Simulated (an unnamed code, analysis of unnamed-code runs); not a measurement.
# Charge state 0 of V_C (C site 1) in SiC (F-43m), part 2 of 2

Aim: the structure, spin and electronic states of V_C (C site 1) in SiC (F-43m) with charge 0. The model is a cell of 250 host atoms with 1 C taken out.

unnamed code; plane-wave PAW DFT, LDA; relaxation and single points of a defect supercell.

So far: Set-up; Geometry, LDA.

## (3) Single point

Level of this step: plane-wave PAW DFT, LDA; single point of a neutral defect supercell on the structure relaxed with LDA (unnamed code).

This run also reports how far each state near the gap is spread, and the spin density at the nuclei.

File q0_M2.point/input.yaml:

```yaml
crystal:
  checkpoint: "../q0_M2.relax_smeared.run"
  host: checkpoint
basis:
  ecutwfc: 420
  xc_grid: 2
hamiltonian:
  xc: lda
kpoints:
  mp_grid: { grid: [1, 1, 1] }
magnetization:
  spin_polarized: true
  initial_magnetization: 2
  spin_locking: { lock_magnetization: hard }
scf:
  occupations: { method: fermi_dirac, width: 0.01 }
  max_iter: 100
output:
  forces: true
  eigenvalues: true
  charged_corrections:
    epsilon: 7.01
    static_epsilon: 10.34
    defect_position: [0.45, 0.45, 0.45]
  eigenstates: { localisation: true }
  populations: true
  efg: {}
  band_densities: [{ bands: [v1, v1] }, { bands: [c1, c1] }]
  write_density: true
  write_potential: true
  volumetric_format: npy
  elf: true
checkpoint:
  write: "../q0_M2.point.run"
  compress: false
  write_wavefunctions: false
  write_every: 100000
```

Command:

```
$ dft run input.yaml --threads 8 --pin off --max-ram 18841MiB --backend cpu --events-out ev --progress --plain --runs-dir out
```

Numbers of over 12 decimals in the logs are rounded to 6 here.

Output:

```text
[...]
crystal.checkpoint: the structure is that of <dir>, a `relax` run, at its step 9: its result, under lda at a charge of 0 e; 249 atoms read, 0 with a starting moment; no density is read with it (checkpoint.read); crystal.structure_sha256 for this input is
[...]
Crystal: 249 atoms, lattice volume = 2535.155 Å³
Basis set: ecut = 420 eV, 49757 PW (Γ), exchange–correlation on 216×216×216 points (8 copies of the dense FFT grid, shifted against one another)
Bands: 748, of which v1, the nominal top of the filled ones, is band 498 counted from 1 (497 counted from 0)
Symmetry: 1 space group operations
[...]
k-points: 1
[...]
Starting moments: Σ|m| = 2 μB on 249 of 249 sites
[...]
SCF iter   1: F=—  HF=-106510.013995 eV  |F-HF|=—  |Δ(HF+E_count)|=         —  Δρ=7.82e-2 (↑7.77e-2 ↓7.82e-2)  dr2=7.51e2  dr2_m=9.17e-3  M=2.000 μB ∫|m|=2.000 μB  β_m=0.30  ethr=3.10e-3  ⟨swp⟩=5.0  Hψ=6132  notcnv=0  defer=401
[...]
SCF iter  11: F=-106273.090401 eV  HF=-106273.090401 eV  |F-HF|=1.34e-8  |Δ(HF+E_count)|=   2.72e-8  Δρ=3.23e-7 (↑3.23e-7 ↓3.21e-7)  dr2=1.85e-8  dr2_m=3.55e-10  M=2.000 μB ∫|m|=2.051 μB  ethr=1.00e-11  ⟨swp⟩=22.0  Hψ=13842  notcnv=0
SCF 1 converged in 11 iterations: F = -106273.090401 eV  dr2 = 1.85e-8
[...]
SCF converged after 11 iterations
Stability checked in part: among states of this total moment the steps that led to this state did not find it unstable. No probe was made; neither looks for a lower state of another moment (fixed_total_moment; see scf.lower_state_search)
Magnetization: 2.0000 μB (499.0000 up, 497.0000 down)
Absolute magnetization: 2.0541 μB (∫|ρ↑−ρ↓|, with the PAW one-centre terms)
[...]
Per-site moments (μB) at R_I (Å): [(0.0010747, 0.772865), (-0.000293002, 0.772309), (0.000833906, 0.772742), [... 246 left out ...]
Free energy (F): -106273.090401 eV
[...]
Internal energy: -106273.073880 eV  (E = F + TS)
E sigma→0 (E₀):  -106273.082140 eV
Entropy (-TS):   -0.016521 eV (-0.066 meV/atom)
Fermi energy:    11.214495 (↑ 11.216863, ↓ 10.352528) eV
[...]
--- Forces (eV/Å), atoms counted from 1 ---
  atom   1  Si     0.00107504    -0.00005162    -0.00096097
  atom   2  C     -0.00058928    -0.00026919    -0.00068116
  [... 73 atoms left out ...]
  atom  76  C     -0.00049926     0.00167456     0.00273459
  [... 1 atom left out ...]
  atom  78  C      0.00078464    -0.00118282    -0.00025732
  [... 37 atoms left out ...]
  atom 116  C     -0.00362588    -0.00085101     0.00041377
  [... 1 atom left out ...]
  atom 118  C     -0.00136229     0.00054156     0.00124822
  [... 6 atoms left out ...]
  atom 125  Si    -0.00357544    -0.00406071    -0.00032082
  atom 126  Si     0.00156055    -0.00179160     0.00575223
  [... 6 atoms left out ...]
  atom 133  C     -0.00044257    -0.00230372     0.00049810
  atom 134  Si     0.00250477    -0.00172260    -0.00589684
  [... 39 atoms left out ...]
  atom 174  Si    -0.00133019     0.00456205    -0.00192078
  atom 175  C     -0.00184685     0.00137814     0.00209881
  [... 74 atoms left out ...]
  max |Σ_I F_I| component: 7.22e-6 eV/Å
--- PAW observables at the nuclei: V_zz in 10²¹ V/m², potentials from the cell's mean, atoms counted from 1 ---
  [... 150 lines on atoms farther from the defect left out ...]
  atom  76  C  V_zz =    +1.098921   η = 0.2584   by run symmetry: allowed
            electrostatic potential = -418.614631 V   contact ρ = 850.566037 e/Å³   contact ρ_s (e/Å³): all electrons +0.105458, valence +0.105084
  [... 2 lines on atoms farther from the defect left out ...]
  atom  78  C  V_zz =    +0.537535   η = 0.3264   by run symmetry: allowed
[...]
atom 116  C  V_zz =    +0.540082   η = 0.3178   by run symmetry: allowed
[...]
atom 118  C  V_zz =    +1.095378   η = 0.2622   by run symmetry: allowed
[...]
atom 125  Si V_zz =    +5.709920   η = 0.3191   by run symmetry: allowed
[...]
atom 126  Si V_zz =    +5.737905   η = 0.3149   by run symmetry: allowed
[...]
atom 133  C  V_zz =    +1.096290   η = 0.2618   by run symmetry: allowed
[...]
atom 134  Si V_zz =    +5.743280   η = 0.3138   by run symmetry: allowed
[...]
atom 174  Si V_zz =    +5.719148   η = 0.3186   by run symmetry: allowed
[...]
atom 175  C  V_zz =    +1.098875   η = 0.2592   by run symmetry: allowed
[...]
--- Band table (eV) ---
[...]
--- Löwdin populations: 249 sites ---
  site symbol       q [e]    m [muB]
     0     Si      2.9545     0.0057
     1      C      4.9700    -0.0003
  [... 73 atoms left out ...]
    75      C      4.9408     0.0126
  [... 1 atom left out ...]
    77      C      4.9563     0.0266
  [... 37 atoms left out ...]
   115      C      4.9562     0.0268
  [... 1 atom left out ...]
   117      C      4.9409     0.0124
  [... 6 atoms left out ...]
   124     Si      3.1989     0.1563
   125     Si      3.1980     0.1571
  [... 6 atoms left out ...]
   132      C      4.9410     0.0126
   133     Si      3.1979     0.1564
  [... 39 atoms left out ...]
   173     Si      3.1986     0.1562
   174      C      4.9407     0.0125
  [... 74 atoms left out ...]
  spilling = 0.009697 (of n_electrons = 996.000000)
--- Band densities, each state counted as filled ---
  window                                       electrons  max residual (eV)  cut levels
  bands: [v1, v1]                    1.000000 + 1.000000             1.1e-4           0
  bands: [c1, c1]                    1.000000 + 1.000000             1.2e-4           0
```

It took 2.7 min on 8 threads of Arm Neoverse V1, shared host; peak memory 8.3 GiB; 21 min of CPU time.

In the SCF lines HF is the Harris–Foulkes energy and dr2 the Hartree energy of the density residual, in eV; the loop may stop once dr2 is under the threshold and the program's other checks hold. Hψ counts applications of the Hamiltonian.

States next to the filling edge at the first k-point, on the run's own zero (eigenstates.tsv). The participation number counts the atoms that a state is spread over, of 249; bands count from 0.

| spin | band | energy (eV) | occupation | participation | largest share on | share |
| --- | --- | --- | --- | --- | --- | --- |
| down | 491 | 9.049 | 1.00 | 137.1 | C26 | 0.02 |
| down | 492 | 9.050 | 1.00 | 124.8 | C149 | 0.02 |
| down | 493 | 9.050 | 1.00 | 124.4 | C227 | 0.02 |
| down | 494 | 9.456 | 1.00 | 167.9 | C42 | 0.01 |
| down | 495 | 9.456 | 1.00 | 167.9 | C10 | 0.01 |
| down | 496 | 9.462 | 1.00 | 172.6 | C50 | 0.01 |
| down | 497 | 11.244 | 0.00 | 115.3 | Si125 | 0.03 |
| down | 498 | 11.253 | 0.00 | 189.8 | Si174 | 0.01 |
| down | 499 | 11.256 | 0.00 | 166.3 | Si63 | 0.01 |
| down | 500 | 11.257 | 0.00 | 166.3 | Si63 | 0.01 |
| down | 501 | 11.258 | 0.00 | 26.2 | Si126 | 0.09 |
| up | 493 | 9.046 | 1.00 | 124.0 | C227 | 0.02 |
| up | 494 | 9.452 | 1.00 | 167.1 | C42 | 0.01 |
| up | 495 | 9.452 | 1.00 | 167.0 | C10 | 0.01 |
| up | 496 | 9.455 | 1.00 | 171.5 | C50 | 0.01 |
| up | 497 | 10.926 | 1.00 | 14.9 | Si126 | 0.12 |
| up | 498 | 11.210 | 0.68 | 187.8 | Si134 | 0.01 |
| up | 499 | 11.233 | 0.17 | 161.8 | Si63 | 0.01 |
| up | 500 | 11.242 | 0.08 | 174.2 | Si63 | 0.01 |
| up | 501 | 11.242 | 0.07 | 174.2 | Si63 | 0.01 |
| up | 502 | 11.268 | 0.01 | 190.0 | Si210 | 0.01 |
| up | 503 | 11.325 | 0.00 | 197.2 | Si9 | 0.01 |

Löwdin populations of the atoms near the centre, and their excess over far atoms of the same element, which can also hold differences between inequivalent host sites (the log counts sites from 0):

| atom | distance from the centre (Å) | electrons | excess |
| --- | --- | --- | --- |
| Si125 | 1.91 | 3.199 | 0.244 |
| Si126 | 1.91 | 3.198 | 0.244 |
| Si174 | 1.91 | 3.199 | 0.244 |
| Si134 | 1.91 | 3.198 | 0.243 |
| C118 | 2.99 | 4.941 | -0.030 |
| C76 | 2.99 | 4.941 | -0.030 |
| C175 | 2.99 | 4.941 | -0.030 |
| C133 | 3.00 | 4.941 | -0.030 |

The atoms' spheres hold 0.54 of the 2 μB, none over 0.04 μB.

Isotropic hyperfine couplings from the contact spin densities (Fermi contact term with core polarisation, no dipolar part), the largest:

| atom | isotope | distance from the centre (Å) | contact spin density (e/Å³) | A (MHz) |
| --- | --- | --- | --- | --- |
| Si125 | 29Si | 1.91 | 0.831 | -54.7 |
| Si174 | 29Si | 1.91 | 0.830 | -54.6 |
| Si126 | 29Si | 1.91 | 0.829 | -54.6 |
| Si134 | 29Si | 1.91 | 0.826 | -54.4 |
| C133 | 13C | 3.00 | 0.107 | 8.9 |
| C76 | 13C | 2.99 | 0.105 | 8.8 |
| C175 | 13C | 2.99 | 0.105 | 8.8 |
| C118 | 13C | 2.99 | 0.104 | 8.7 |
| C165 | 13C | 3.08 | 0.101 | 8.4 |
| C116 | 13C | 3.08 | 0.101 | 8.4 |

Spin density in the ac plane at fractional y = 0.450, through the centre, with atoms of C within 0.45 Å of it.

Values in units of 1e-2 e/Å³, 13 rows by 16 columns, each cell a mean:
```
0.1 0.0 0.0 0.0 0.0 0.0 0.1 0.1 0.0 0.0 0.0 0.0 0.0 0.0 0.1 0.0
0.3 0.2 0.0 0.0 0.0 0.0 0.2 0.4 0.0 0.0 0.0 0.0 0.0 0.0 0.0 0.1
0.1 0.4 0.1 0.1 0.0 0.0 0.2 0.4 0.1 0.1 0.0 0.0 0.0 0.0 0.0 0.1
0.0 0.0 0.4 0.8 0.0 0.1 0.4 0.7 0.1 0.0 0.0 0.0 0.0 0.0 0.0 0.0
0.0 0.0 0.1 0.6 1.5 0.3 0.6 1.6 0.1 0.0 0.0 0.0 0.0 0.0 0.0 0.0
0.0 0.0 0.0 0.0 0.3 1.2 4.6 1.1 0.1 0.0 0.0 0.0 0.1 0.0 0.0 0.1
0.0 0.0 0.0 0.2 0.1 0.3 2.4 1.4 0.1 0.1 0.2 0.0 0.0 0.0 0.0 0.0
0.0 0.0 0.0 0.1 0.1 0.2 1.3 1.6 1.8 0.4 0.1 0.1 0.1 0.0 0.0 0.1
0.0 0.0 0.0 0.0 0.0 0.1 0.6 1.7 1.9 0.5 0.3 0.0 0.0 0.0 0.0 0.0
0.0 0.0 0.0 0.0 0.0 0.0 0.6 1.5 0.2 0.6 1.5 0.2 0.0 0.0 0.0 0.0
0.0 0.0 0.0 0.0 0.0 0.1 0.6 0.9 0.1 0.2 0.3 0.9 0.4 0.0 0.0 0.0
0.0 0.0 0.0 0.0 0.0 0.0 0.2 0.3 0.0 0.0 0.0 0.0 0.1 0.3 0.0 0.0
0.0 0.0 0.0 0.0 0.0 0.0 0.1 0.4 0.0 0.0 0.1 0.0 0.0 0.3 0.2 0.0
```
Columns run along a (15.3 Å), rows up along c (15.3 Å). Atoms in or near the plane, at fractional coordinates: C at (0.05, 0.05), C at (0.05, 0.25), C at (0.05, 0.45), C at (0.05, 0.65), C at (0.05, 0.85), C at (0.25, 0.05), C at (0.25, 0.25), C at (0.26, 0.45), C at (0.25, 0.65), C at (0.25, 0.85), C at (0.45, 0.05), C at (0.45, 0.25), C at (0.45, 0.65), C at (0.45, 0.85) and more.

ELF in the ac plane at fractional y = 0.450, through the centre, with atoms of C within 0.45 Å of it. It is the smooth field of the valence electrons, not physical close to the nuclei.

Ten even steps from '0' (0.07) to '9' (0.87), each cell a mean:
```
3565565324665664235665663246656652356656642
9852001589741003698630014897410026886310137
8776411588775202688774104787763015887752037
8415874588227864796138844883168646872288547
8987997359977995379878983589779963698789944
4554444334554444345544443345544443355544543
9963001589851002799730004898520016997410037
8667521587566413686566214776664126875663137
9624985588327974697238954885169746973289647
7987897348977995269878983379879962589789842
5543333445533356677643334555433334555333344
9974100489963002589730015899620016998510037
7546632477446632345542236774565226864574237
9734996479635997666555667995279856984389747
5887887326887887447766774478778862478778842
7642112466532123567642346665321235665311236
9985101589973002699862004899741016998620037
8426742587237633685257524773376326862476337
9855996479747995599548974798469964896489846
4776776325776775236777773257767762367767742
8742012578631013687521114776411125775310137
9886201589874102689863004798852016898741037
8415863587227743685148634873167536861387447
9966997469867995489768984699679964897589845
```
Columns run along a (15.3 Å), rows up along c (15.3 Å). Atoms in or near the plane, at fractional coordinates: C at (0.05, 0.05), C at (0.05, 0.25), C at (0.05, 0.45), C at (0.05, 0.65), C at (0.05, 0.85), C at (0.25, 0.05), C at (0.25, 0.25), C at (0.26, 0.45), C at (0.25, 0.65), C at (0.25, 0.85), C at (0.45, 0.05), C at (0.45, 0.25), C at (0.45, 0.65), C at (0.45, 0.85) and more.

Valence density in the ac plane at fractional y = 0.450, through the centre, with atoms of C within 0.45 Å of it. It is the smooth field of the valence electrons, not physical close to the nuclei.

Ten even steps from '0' (0.1 e/Å³) to '9' (1.8 e/Å³), each cell a mean:
```
1111111111111111111111111111111111111111111
3210000123210000123100001232100001232000002
5763100136752000147631000257520001367410002
5998521136997311248995211259974111379963112
2456532113555421123565321134664321235654211
1111111111111111111111111111111111111111111
3320000123310000133210001233100001332100002
5874100137863100248852001268631001478520002
4899521136997421247996311258984211379973112
2344432112344321123444321123443221134443211
1110001111110001111100011111100011111000011
4421000124420000000000001243200001343100002
5885200126974100000000001369731001489631002
4798631124798521000000001258974211368973211
1233322112233321111000011122332211123332211
2110000122100001121100001121000001221000011
4531000135521000135410001244310001354200002
5996310137985200148973101269852101489841002
3688632124787521135887421247885311257874211
1222221111222221112222221112222211112222111
2210000122100000122100001222100001221000011
5642000135631000146520000256410001365310002
5997411137996211148984211269973101479852112
3577532124676421124776421135775311246764211
```
Columns run along a (15.3 Å), rows up along c (15.3 Å). Atoms in or near the plane, at fractional coordinates: C at (0.05, 0.05), C at (0.05, 0.25), C at (0.05, 0.45), C at (0.05, 0.65), C at (0.05, 0.85), C at (0.25, 0.05), C at (0.25, 0.25), C at (0.26, 0.45), C at (0.25, 0.65), C at (0.25, 0.85), C at (0.45, 0.05), C at (0.45, 0.25), C at (0.45, 0.65), C at (0.45, 0.85) and more.

From the caveats of place-levels on the LDA run of this state at the zone centre alone, each cut to its opening words:

- charge 0 (2 μB): its only k-point is the zone centre, where a defect's energies can be off by tenths of an eV or more

## (4) What came out

```json
{
 "charge": "0",
 "total moment": "2.00 μB, locked in the input",
 "energy over the lowest state of this charge, uncorrected": "0.25 eV",
 "energy gained in the first finished relaxation of this state as set up": "7.79 eV, from the randomly displaced start",
 "largest displacement from the ideal sites": "0.10 Å",
 "atoms nearest to the centre": "Si 1.91, Si 1.91, Si 1.91, Si 1.91, C 2.99, C 2.99, C 2.99, C 3.00 Å",
 "states at the filling edge": "filled in part"
}
```

**Reading.** At charge 0 the cell relaxes by 7.79 eV from its start (a figure that depends in part on that start) in its first finished relaxation; after the last one (LDA) atoms stand up to 0.10 Å from the ideal sites. place-levels (LDA) holds charge 0 at 0 μB (lowest) and 2 μB (0.25 eV over the lowest), and puts (+1/0) at 1.32 eV above the valence top, with a gap of 1.30 eV. Another run of this charge, with another spin or start, lies 0.25 eV lower under LDA at the zone centre alone, so this is not the ground state. The energy fell by 7.790 eV from the randomly displaced start; against the sites as typed, Si174 ends farthest off, by 0.10 Å, once the mean shift is taken out. Under LDA at the zone centre alone, some levels at the filling edge are filled in part, under a smearing of 0.01 eV. Under LDA the spin or a carrier reads as spread out; as far as it is, those hyperfine couplings shrink as the cell grows and aren't those of a centre alone. Keep in mind: LDA makes the gap too small and tends to spread out bound carriers.

[Logs are printed without paths, hosts, clocks, repeated set-up lines and the standing remarks that a program may print on its own settings, such as how far it seeks lower states.]

[Hosts, paths, dates, database ids (printed as entryN), source tags and the programs' standing remarks are cut or masked in the printed files.]

[A defect's name tells the site on which it was built; relaxed atoms can leave that site.]

[For some hosts the program warned that the k-mesh of the response run may be too coarse for force constants and the static dielectric constant; such warnings are not shown here.]
